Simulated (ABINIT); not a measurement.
# Pt (Fm-3m): phonons and their coupling to the electrons, part 4 of 5

Aim: phonons of metallic Pt (Fm-3m) and how strongly they couple to the electrons.

ABINIT 10.8.3; DFT LDA, scalar-relativistic, plane waves, PseudoDojo norm-conserving pseudopotentials.

So far. Step 7 (Dispersion): All branches are real along the path. Step 8 (Sums over the zone): At 300 K the heat capacity has reached 97 % of the Dulong-Petit value. The relaxed cell has a = 3.893 Å (conventional setting).

**10. Electron-phonon sums**

The double-delta sum over the Fermi surface is done by tetrahedra, which need no width.

The input, eph.abi:

```
# electron-phonon driver
optdriver 7
eph_task 1
getwfk_filepath "nscfo_WFK"
getddb_filepath "all_DDB"
getdvdb_filepath "all_DVDB"
ddb_ngqpt 4 4 4
eph_intmeth 2
eph_fsewin 0.15
symdynmat 0
dipdip 0
dipquad 0
quadquad 0
ph_ngqpt 12 12 12
ph_nqshift 1
ph_qshift 0.0 0.0 0.0
ph_intmeth 1
ph_smear 3.0 meV
ph_ndivsm 8
ph_nqpath 3
ph_qpath 
    0.0 0.0 0.0
    0.5 0.0 0.5
    0.625 0.25 0.625
prtphdos 0

# basis, mesh and filling
ecut 38.0
ngkpt 24 24 24
nshiftk 1
shiftk 0.0 0.0 0.0
istwfk *1
occopt 7
tsmear 0.01
nband 15
nstep 100
diemac 1000000.0
prtebands 0
prtgsr 0

# cell and atoms
acell 3*1.0 Angstrom
rprim 
    0.0 1.946538978 1.946538978
    1.946538978 0.0 1.946538978
    1.946538978 1.946538978 0.0
ntypat 1
znucl 78
natom 1
typat 1
xred 
    0.0 0.0 0.0
pp_dirpath "./pseudo"
pseudos "Pt.upf"
```

Run with:

```console
$ mrgdv merge all_DVDB dfpt_gammao_POT1 dfpt_qo_DS1_POT1 dfpt_qo_DS1_POT2 dfpt_qo_DS2_POT1 dfpt_qo_DS2_POT2 dfpt_qo_DS3_POT1 dfpt_qo_DS4_POT1 dfpt_qo_DS4_POT2 dfpt_qo_DS4_POT3 dfpt_qo_DS5_POT1 dfpt_qo_DS5_POT3 dfpt_qo_DS6_POT1 dfpt_qo_DS7_POT1 dfpt_qo_DS7_POT2
$ OMP_NUM_THREADS=1 mpirun -n 8 abinit eph.abi > eph.log
```

eph.abo, the main output file:

```text
[banners, grids, parts of the stress and lines that vanish by symmetry left out]
- input  file    -> eph.abi
- output file    -> eph.abo
- root for input  files -> ephi
- root for output files -> epho

 Symmetries : space group Fm -3 m (#225); Bravais cF (face-center cubic)
================================================================================
 Values of the parameters that define the memory need of the present run
     intxc =       0    ionmov =       0      iscf =       7    lmnmax =       8
     lnmax =       8     mgfft =      30  mpssoang =       4    mqgrid =    3001
     natom =       1  nloc_mem =       1    nspden =       1   nspinor =       1
    nsppol =       1      nsym =      48    n1xccc =    2501    ntypat =       1
    occopt =       7   xclevel =       1
-    mband =          15        mffmem =           1         mkmem =          52
       mpw =        1139          nfft =       27000          nkpt =         413
================================================================================
================================================================================

--------------------------------------------------------------------------------
------------- Echo of variables that govern the present computation ------------
--------------------------------------------------------------------------------
-
- outvars: echo of selected default values
-   iomode0 =  0 , fftalg0 =312 , wfoptalg0 =  0
-
- outvars: echo of global parameters not present in the input file
-  max_nthreads =    1
-
 -outvars: echo values of preprocessed input variables --------
            acell      1.8897261259E+00  1.8897261259E+00  1.8897261259E+00 Bohr
              amu      1.95080000E+02
        ddb_ngqpt        4    4    4
           dipdip           0
          dipquad           0
             ecut      3.80000000E+01 Hartree
       eph_fsewin      1.50000000E-01 Hartree
-          fftalg         312
           istwfk        1    0    0    0    0    0    0    0    0    0
                         0    0    1    0    0    0    0    0    0    0
                         0    0    0    0    0    0    0    0    0    0
                         0    0    0    0    0    0    0    0    0    0
                         0    0    0    0    0    0    0    0    0    0
                       outvar_i_n : Printing only first  50 k-points.
              ixc       -1012
              kpt      0.00000000E+00  0.00000000E+00  0.00000000E+00
                       4.16666667E-02  0.00000000E+00  0.00000000E+00
                       8.33333333E-02  0.00000000E+00  0.00000000E+00
                       1.25000000E-01  0.00000000E+00  0.00000000E+00
                       [...]
                       outvar_i_n : Printing only first  50 k-points.
         kptrlatt       24    0    0      0   24    0      0    0   24
          kptrlen      1.24849904E+02
P           mkmem          52
            natom           1
            nband          15
            ngfft          30      30      30
             nkpt         413
            nstep         100
             nsym          48
           ntypat           1
              occ      2.000000  2.000000  2.000000  2.000000  2.000000  2.000000
                       2.000000  2.000000  2.000000  0.000000  0.000000  0.000000
                       0.000000  0.000000  0.000000
                       2.000000  2.000000  2.000000  2.000000  2.000000  2.000000
                       [...]
                       prtocc : prtvol=0, do not print more k-points.
           occopt           7
        optdriver           7
       ph_intmeth        1
        ph_ndivsm           8
         ph_ngqpt       12   12   12
        ph_nqpath           3
         ph_smear      1.10247967E-04 Hartree
        prtebands           0
           prtgsr           0
         prtphdos           0
         quadquad           0
            rprim      0.0000000000E+00  1.9465389780E+00  1.9465389780E+00
                       1.9465389780E+00  0.0000000000E+00  1.9465389780E+00
                       1.9465389780E+00  1.9465389780E+00  0.0000000000E+00
          spgroup         225
        symdynmat        0
           symrel      1  0  0   0  1  0   0  0  1      -1  0  0   0 -1  0   0  0 -1
                       0 -1  1   0 -1  0   1 -1  0       0  1 -1   0  1  0  -1  1  0
                      -1  0  0  -1  0  1  -1  1  0       1  0  0   1  0 -1   1 -1  0
                       0  1 -1   1  0 -1   0  0 -1       0 -1  1  -1  0  1   0  0  1
                       [...]
            typat      1
              wtk        0.00007    0.00058    0.00058    0.00058    0.00058    0.00058
                         0.00058    0.00058    0.00058    0.00058    0.00058    0.00058
                         0.00029    0.00043    0.00174    0.00174    0.00174    0.00174
                         0.00174    0.00174    0.00174    0.00174    0.00174    0.00174
                       [...]
                       outvars : Printing only first  50 k-points.
            znucl       78.00000

================================================================================

 chkinp: Checking input parameters for consistency.

================================================================================
== DATASET  1 ==================================================================
-   mpi_nproc: 8, omp_nthreads: 1 (-1 if OMP is not activated)

--- !DatasetInfo
iteration_state: {dtset: 1, }
dimensions: {natom: 1, nkpt: 413, mband: 15, nsppol: 1, nspinor: 1, nspden: 1, mpw: 1139, }
cutoff_energies: {ecut:  38.0, pawecutdg:  -1.0, }
electrons: {nelect:   1.80000000E+01, charge:   0.00000000E+00, occopt:   7.00000000E+00, tsmear:   1.00000000E-02, }
meta: {optdriver: 7, eph_task: 1, }
...

 mkfilename: getwfk from: nscfo_WFK

 mkfilename: getddb from: all_DDB

 mkfilename: getdvdb from: all_DVDB

- Reading GS states from WFK file: nscfo_WFK
- Reading DDB from file: all_DDB
- Reading DVDB from file: all_DVDB

  ==== Info on the Cryst% object ====
 Real(R)+Recip(G) space primitive vectors, cartesian coordinates (Bohr,Bohr^-1):
 R(1)=  0.0000000  3.6784256  3.6784256  G(1)= -0.1359277  0.1359277  0.1359277
 R(2)=  3.6784256  0.0000000  3.6784256  G(2)=  0.1359277 -0.1359277  0.1359277
 R(3)=  3.6784256  3.6784256  0.0000000  G(3)=  0.1359277  0.1359277 -0.1359277
 Unit cell volume ucvol=  9.9544189E+01 bohr^3
 Angles (23,13,12)=  6.00000000E+01  6.00000000E+01  6.00000000E+01 degrees
 Time-reversal symmetry is present
 Reduced atomic positions [iatom, xred, symbol]:
    1)    0.0000000  0.0000000  0.0000000  Pt

 DDB file with 8 blocks has been read.
- Cannot find dielectric tensor and Born effective charges in DDB file: all_DDB
 Values initialized with zeros.
- Cannot find quadrupole tensor in DDB file: all_DDB
 Values initialized with zeros.
       Homogeneous q point set in the B.Z.
 Grid q points  :       64
  1)   0.00000000E+00  0.00000000E+00  0.00000000E+00
  2)   2.50000000E-01  0.00000000E+00  0.00000000E+00
  3)   5.00000000E-01  0.00000000E+00  0.00000000E+00
  4)  -2.50000000E-01  0.00000000E+00  0.00000000E+00
  5)   0.00000000E+00  2.50000000E-01  0.00000000E+00
  6)   2.50000000E-01  2.50000000E-01  0.00000000E+00
  7)   5.00000000E-01  2.50000000E-01  0.00000000E+00
  8)  -2.50000000E-01  2.50000000E-01  0.00000000E+00
  9)   0.00000000E+00  5.00000000E-01  0.00000000E+00
 10)   2.50000000E-01  5.00000000E-01  0.00000000E+00
 11)   5.00000000E-01  5.00000000E-01  0.00000000E+00
 12)  -2.50000000E-01  5.00000000E-01  0.00000000E+00
 13)   0.00000000E+00 -2.50000000E-01  0.00000000E+00
 14)   2.50000000E-01 -2.50000000E-01  0.00000000E+00
[...]
58)   2.50000000E-01  5.00000000E-01 -2.50000000E-01
 59)   5.00000000E-01  5.00000000E-01 -2.50000000E-01
 60)  -2.50000000E-01  5.00000000E-01 -2.50000000E-01
 61)   0.00000000E+00 -2.50000000E-01 -2.50000000E-01
 62)   2.50000000E-01 -2.50000000E-01 -2.50000000E-01
 63)   5.00000000E-01 -2.50000000E-01 -2.50000000E-01
 64)  -2.50000000E-01 -2.50000000E-01 -2.50000000E-01

 The interatomic forces have been obtained

--- Pseudopotential description ------------------------------------------------
- pspini: atom type   1  psp file is ./pseudo/Pt.upf

   4.77588339E+02                                ecore*ucvol(ha*bohr**3)
--------------------------------------------------------------------------------

 Linear tetrahedron method.
 Mesh step:  10.0 (meV) with npts: 14022
 From emin: -90.4 to emax:  49.8 (eV)
 Number of k-points in the IBZ: 413
 Fermi level:   1.66472063E+01 (eV)
 Total electron DOS at Fermi level in states/eV:   2.06693661E+00
 Total number of electrons at eF:   18.0

- Writing electron DOS to file: epho_EDOS

 ==== Fermi surface info ====
 FS integration done with tetrahedron method
 Total number of k-points in the full mesh: 13824
 For spin: 1
    Number of BZ k-points close to the Fermi surface: 13824 [100.0 %]
    Maximum number of bands crossing the Fermi level: 5
    min band: 6
    Max band: 10

 q-point =    0.000000E+00    0.000000E+00    0.000000E+00
 Mode number    Frequency (Ha)  Linewidth (Ha)  Lambda(q,n)
    1        0.000000E+00    0.000000E+00    0.000000E+00
    2        0.000000E+00    0.000000E+00    0.000000E+00
    3        0.000000E+00    0.000000E+00    0.000000E+00

 q-point =    2.500000E-01    0.000000E+00    0.000000E+00
 Mode number    Frequency (Ha)  Linewidth (Ha)  Lambda(q,n)
    1        2.579806E-04    3.214647E-06    2.733578E-01
    2        2.579806E-04    3.212352E-06    2.731627E-01
    3        6.358434E-04    1.090338E-05    1.526277E-01

 q-point =    5.000000E-01    0.000000E+00    0.000000E+00
 Mode number    Frequency (Ha)  Linewidth (Ha)  Lambda(q,n)
    1        4.346480E-04    5.355018E-06    1.604198E-01
    2        4.346480E-04    5.302214E-06    1.588379E-01
    3        9.222136E-04    6.610143E-06    4.398657E-02

 q-point =    2.500000E-01    2.500000E-01    0.000000E+00
 Mode number    Frequency (Ha)  Linewidth (Ha)  Lambda(q,n)
    1        3.741428E-04    2.823305E-06    1.141446E-01
    2        3.741428E-04    2.825226E-06    1.142223E-01
    3        6.547767E-04    1.488612E-05    1.965022E-01

 q-point =    5.000000E-01    2.500000E-01    0.000000E+00
 Mode number    Frequency (Ha)  Linewidth (Ha)  Lambda(q,n)
    1        5.078260E-04    4.178623E-06    9.170132E-02
    2        5.484674E-04    9.231388E-06    1.736752E-01
[...]
q-point =   -2.500000E-01    2.500000E-01    0.000000E+00
 Mode number    Frequency (Ha)  Linewidth (Ha)  Lambda(q,n)
[...]
3        7.878701E-04    1.006153E-05    9.173328E-02

 q-point =    5.000000E-01    5.000000E-01    0.000000E+00
 Mode number    Frequency (Ha)  Linewidth (Ha)  Lambda(q,n)
    1        6.011720E-04    2.340810E-05    3.665566E-01
    2        6.011720E-04    2.347957E-05    3.676757E-01
    3        8.959716E-04    9.648430E-05    6.802060E-01

 q-point =   -2.500000E-01    5.000000E-01    2.500000E-01
 Mode number    Frequency (Ha)  Linewidth (Ha)  Lambda(q,n)
    1        5.254269E-04    1.580029E-05    3.239014E-01
    2        7.268218E-04    6.170940E-06    6.611009E-02
    3        7.268218E-04    6.171941E-06    6.612082E-02

 lambda=   0.4907

== END DATASET(S) ==============================================================
================================================================================

 -outvars: echo values of variables after computation
            acell      1.8897261259E+00  1.8897261259E+00  1.8897261259E+00 Bohr
           etotal      0.0000000000E+00
            fcart      0.0000000000E+00  0.0000000000E+00  0.0000000000E+00
           strten      0.0000000000E+00  0.0000000000E+00  0.0000000000E+00
================================================================================
```

Elapsed: 73 s, on 8 MPI ranks of Arm Neoverse V2, shared host; 9.7 min of CPU time.

This step gave:

| Quantity | Value |
| --- | --- |
| electron-phonon coupling constant | 0.4907 |
| density of states at the Fermi level | 2.067 states/eV/cell |
| logarithmic mean frequency weighted by the coupling | 155.3 K |

Couplings of single modes at the solved wavevectors; frequencies and widths converted from Hartree. Mode couplings:

| q (fractions) | mode | frequency (cm⁻¹) | lambda | linewidth (GHz) |
| --- | --- | --- | --- | --- |
| 0.25 0 0 | 1 | 56.6 | 0.2734 | 21.15 |
| 0.25 0 0 | 2 | 56.6 | 0.2732 | 21.14 |
| 0.25 0 0 | 3 | 139.6 | 0.1526 | 71.74 |
| 0.5 0 0 | 1 | 95.4 | 0.1604 | 35.23 |
| 0.5 0 0 | 2 | 95.4 | 0.1588 | 34.89 |
| 0.5 0 0 | 3 | 202.4 | 0.044 | 43.49 |
| 0.25 0.25 0 | 1 | 82.1 | 0.1141 | 18.58 |
| 0.25 0.25 0 | 2 | 82.1 | 0.1142 | 18.59 |
| 0.25 0.25 0 | 3 | 143.7 | 0.1965 | 97.95 |
| 0.5 0.25 0 | 1 | 111.5 | 0.0917 | 27.49 |
| 0.5 0.25 0 | 2 | 120.4 | 0.1737 | 60.74 |
| 0.5 0.25 0 | 3 | 183.9 | 0.0412 | 33.67 |
| -0.25 0.25 0 | 1 | 80 | 0.357 | 55.11 |
| -0.25 0.25 0 | 2 | 119.2 | 0.174 | 59.64 |
| -0.25 0.25 0 | 3 | 172.9 | 0.0917 | 66.2 |
| 0.5 0.5 0 | 1 | 131.9 | 0.3666 | 154 |
| 0.5 0.5 0 | 2 | 131.9 | 0.3677 | 154.5 |
| 0.5 0.5 0 | 3 | 196.6 | 0.6802 | 634.8 |
| -0.25 0.5 0.25 | 1 | 115.3 | 0.3239 | 104 |
| -0.25 0.5 0.25 | 2 | 159.5 | 0.0661 | 40.6 |
| -0.25 0.5 0.25 | 3 | 159.5 | 0.0661 | 40.61 |

ω_log is not in the output file: it is worked out here from the mode couplings with the weights of the stars. The run also writes an interpolated α²F; it is smeared by 3 meV, which distorts soft spectra, and is not used here.

λ sums to 0.49 on the q mesh, where the acoustic modes at Γ count as zero; the strongest single coupling, 0.68, is that of mode 3 at q = (0.5 0.5 0) (the Gaussian sums give totals of 0.36 and 0.27), a spike that the Gaussian sums don't show.

(Continued in part 5 of 5.)

[Host names and launcher messages were left out of these logs when they were recorded.]

[Logs are printed without paths, hosts, clocks, repeated set-up lines and the standing remarks that a program may print on its own settings, such as how far it seeks lower states.]

[Hosts, paths, dates, database ids (printed as entryN), source tags and the programs' standing remarks are cut or masked in the printed files.]
